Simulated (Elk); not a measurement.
# Does EuAl2Ge2 carry moments in Elk?

Aim: find out whether EuAl2Ge2 carries moments when they start parallel, and what they gain.

Program: Elk 11.2.3 (patched build). Level of theory: PBE; all-electron APW+lo, Dirac cores, scalar-relativistic bands. Results are calculated unless marked as measured.

**What experiment says.**

For EuAl2Ge2, trigonal CaAl2Si2-type (flux-grown single crystal, 2 K), “Anisotropic magnetism and electronic structure of trigonal EuAl2Ge2 single crystals” (2023, arxiv:2301.09613) gives, by isothermal magnetization: moment (saturation moment per Eu) 7 ± 0.5 μB [field-saturated moment from magnetization, not the zero-field ordered moment].

This is a report of a sequence of runs, with most program output left out.

**1. The starting structure**

The structure is trigonal, space group P-3m1 (No. 164). Conventional cell: a = 4.214 Å, b = 4.214 Å, c = 7.320 Å, α = 90.00°, β = 90.00°, γ = 120.00°. Eu has 6 Ge at 3.13 Å nearest. Nearest to Al lie 4 Ge at 2.53 to 2.71 Å. Ge has 4 Al at 2.53 to 2.71 Å and 3 Eu at 3.13 Å nearest. Farther neighbours are not listed.

**2. Order 1, typed as ferro +**

The parallel start comes first: it fits the smallest cell, keeps the most symmetry and shows whether parallel moments form.

Moments are seeded by fields in the spheres (the last three columns under atoms), set against the wanted direction and reduced each loop.

Input file elk.in:

```
tasks
  0
  33
  73

xctype
  20

reducebf
  0.6

epsengy
  1e-05

maxscl
  100

rgkmax
  7.0

nempty
  12

swidth
  0.003

lmaxi
  3

spinpol
  .true.

sppath
  './'

avec
  7.96330588917 0.00000000000 0.00000000000
  -3.98165294459 6.89642519804 0.00000000000
  0.00000000000 0.00000000000 13.83279523226

atoms
  3
  'Eu.in'
  1
  0.0000000000 0.0000000000 0.0000000000   0.000000 0.000000 -0.375000
  'Al.in'
  2
  0.3333333333 0.6666666667 0.6383000000   0.000000 0.000000 0.000000
  0.6666666667 0.3333333333 0.3617000000   0.000000 0.000000 0.000000
  'Ge.in'
  2
  0.3333333333 0.6666666667 0.2684000000   0.000000 0.000000 0.000000
  0.6666666667 0.3333333333 0.7316000000   0.000000 0.000000 0.000000

ngridk
  8 8 4

plot3d
  0 0 0
  1 0 0
  0 1 0
  0 0 1
  22 22 37
```

Command:

```console
$ OMP_NUM_THREADS=2 elk
```

Wall time 11 min (2 threads of Arm Neoverse V2, shared host); peak memory 0.38 GiB; 21 min of CPU time.

Spin moment in the muffin-tin sphere by atom:

| atom | spin moment in the muffin-tin sphere (μB) |
| --- | --- |
| Eu1 | 6.79 |
| Al2 | -0.01 |
| Al3 | -0.01 |
| Ge4 | -0.03 |
| Ge5 | -0.03 |

Numbers from this step:

- density of states at the Fermi level: 1.835 states/eV/cell
- moment between the spheres: 0.2011 μB
- magnetization: 6.907 μB
- final state: ferromagnetic

After 24 cycles the largest moment stands at 6.79 μB.

**3. Order 2, typed as no spin polarisation**

This run holds no moments, which gives a state to set the others against.

elk.in: that of step 2 with these lines changed.

```diff
@@ -2,4 +2,2 @@
   0
-  33
-  73
 
@@ -7,5 +5,2 @@
   20
-
-reducebf
-  0.6
 
@@ -29,5 +24,2 @@
 
-spinpol
-  .true.
-
 sppath
@@ -44,3 +36,3 @@
   1
-  0.0000000000 0.0000000000 0.0000000000   0.000000 0.000000 -0.375000
+  0.0000000000 0.0000000000 0.0000000000   0.000000 0.000000 0.000000
   'Al.in'
@@ -56,8 +48 @@
   8 8 4
-
-plot3d
-  0 0 0
-  1 0 0
-  0 1 0
-  0 0 1
-  22 22 37
```

Command:

```console
$ OMP_NUM_THREADS=2 elk
```

The job ended after 83 s (2 threads; peak memory 0.17 GiB).

Read from the output:

```
density of states at the Fermi level : 38.00 states/eV/cell
final state                          : non-magnetic (no spin polarisation)
```

It lies 6770 meV a seeded atom over the first start.

**4. The states side by side**

These are free energies at a smearing of 0.0816 eV, so its entropy term is in the differences. They are divided by the number of seeded atoms, so that cells of unlike size compare.

Orders:

| start | final state | typed order kept | energy over the lowest (meV a seeded atom) | largest sphere moment (μB) | net moment (μB a primitive cell) | DOS at the Fermi level (states/eV a primitive cell) | mesh matched | CPU time (s) |
| --- | --- | --- | --- | --- | --- | --- | --- | --- |
| ferro + | ferromagnetic | yes | 0 | 6.789 | 6.907 | 1.835 | yes | 1246 |
| no spin polarisation | non-magnetic | - | 6770 | 0 | 0 | 38 | yes | 159.6 |

**5. Orbital moments**

Orbital moments arise only with spin–orbit coupling, and measured moments hold them.

The run goes on from the saved lowest state, with the moments along the z axis of the cell.

elk.in: that of step 3 with these lines changed.

```diff
@@ -1,3 +1,4 @@
 tasks
-  0
+  1
+  15
 
@@ -5,2 +6,5 @@
   20
+
+reducebf
+  0.6
 
@@ -24,2 +28,11 @@
 
+spinpol
+  .true.
+
+spinorb
+  .true.
+
+cmagz
+  .true.
+
 sppath
@@ -36,3 +49,3 @@
   1
-  0.0000000000 0.0000000000 0.0000000000   0.000000 0.000000 0.000000
+  0.0000000000 0.0000000000 0.0000000000   0.000000 0.000000 -0.000375
   'Al.in'
```

Command:

```console
$ OMP_NUM_THREADS=2 elk
```

It took 11 min on 2 threads; peak memory 0.37 GiB; 22 min of CPU time.

Spin moment in the muffin-tin sphere by atom:

| atom | spin moment in the muffin-tin sphere (μB) |
| --- | --- |
| Eu1 | 6.74 |
| Al2 | -0.01 |
| Al3 | -0.01 |
| Ge4 | -0.03 |
| Ge5 | -0.03 |

Read from the output:

```
density of states at the Fermi level : 2.023 states/eV/cell
moment between the spheres           : 0.1941 μB
magnetization                        : 6.853 μB
final state                          : ferromagnetic
```

Orbital moment <L> in the sphere by atom:

| atom | x (μB) | y (μB) | z (μB) | size |
| --- | --- | --- | --- | --- |
| Eu1 | 0.000 | 0.000 | -0.287 | 0.287 |
| Al2 | 0.000 | 0.000 | 0.000 | 0.000 |
| Al3 | 0.000 | 0.000 | 0.000 | 0.000 |
| Ge4 | 0.000 | 0.000 | 0.001 | 0.001 |
| Ge5 | 0.000 | 0.000 | 0.001 | 0.001 |

**6. What came out**

| Quantity | Value |
| --- | --- |
| lower run | with moments |
| largest site moment | 6.79 μB |
| energy gained by spin polarisation | 6770 meV a seeded atom |
| with spin–orbit coupling: largest spin moment and its orbital moment | 6.74 and -0.287 μB |

**Reading.** The crystal holds moments, up to 6.79 μB, and gains 6770 meV a seeded atom by them. The shell is near half filling, so the orbital moment is small beside the spin. A half-filled f shell should have none: without a U, f states near the Fermi level give this artefact. No antiferromagnetic order was tried, so the session says nothing on how the moments order. A measured saturation moment is set beside the cell's net spin and orbital moment from the run with spin–orbit coupling, divided by the number of magnetic atoms. The f shell is half filled, so the spin-only picture is fair. Without a U the functional spreads the 4f electrons too much, so the state and its energies are unreliable.

Calculation against experiment:

| quantity | measured | PBE |
| --- | --- | --- |
| moment (Eu) (μB) | 7 | 6.57 (-6.2 %) |

Measured values from arxiv:2301.09613 (2023).

Verdict: The moment is off by -6.2 %. No cell relaxation is part of this session.

[Logs and program files are shortened in this print: banners, set-up blocks, solver, clock and traceback lines can be left out without a mark of their own.]

[Logs are printed without paths, hosts, clocks, repeated set-up lines and the standing remarks that a program may print on its own settings, such as how far it seeks lower states.]

[Hosts, paths, dates, database ids (printed as entryN), source tags and the programs' standing remarks are cut or masked in the printed files.]

[Where a cell is said to come from a database of computed structures, the database is the Materials Project.]
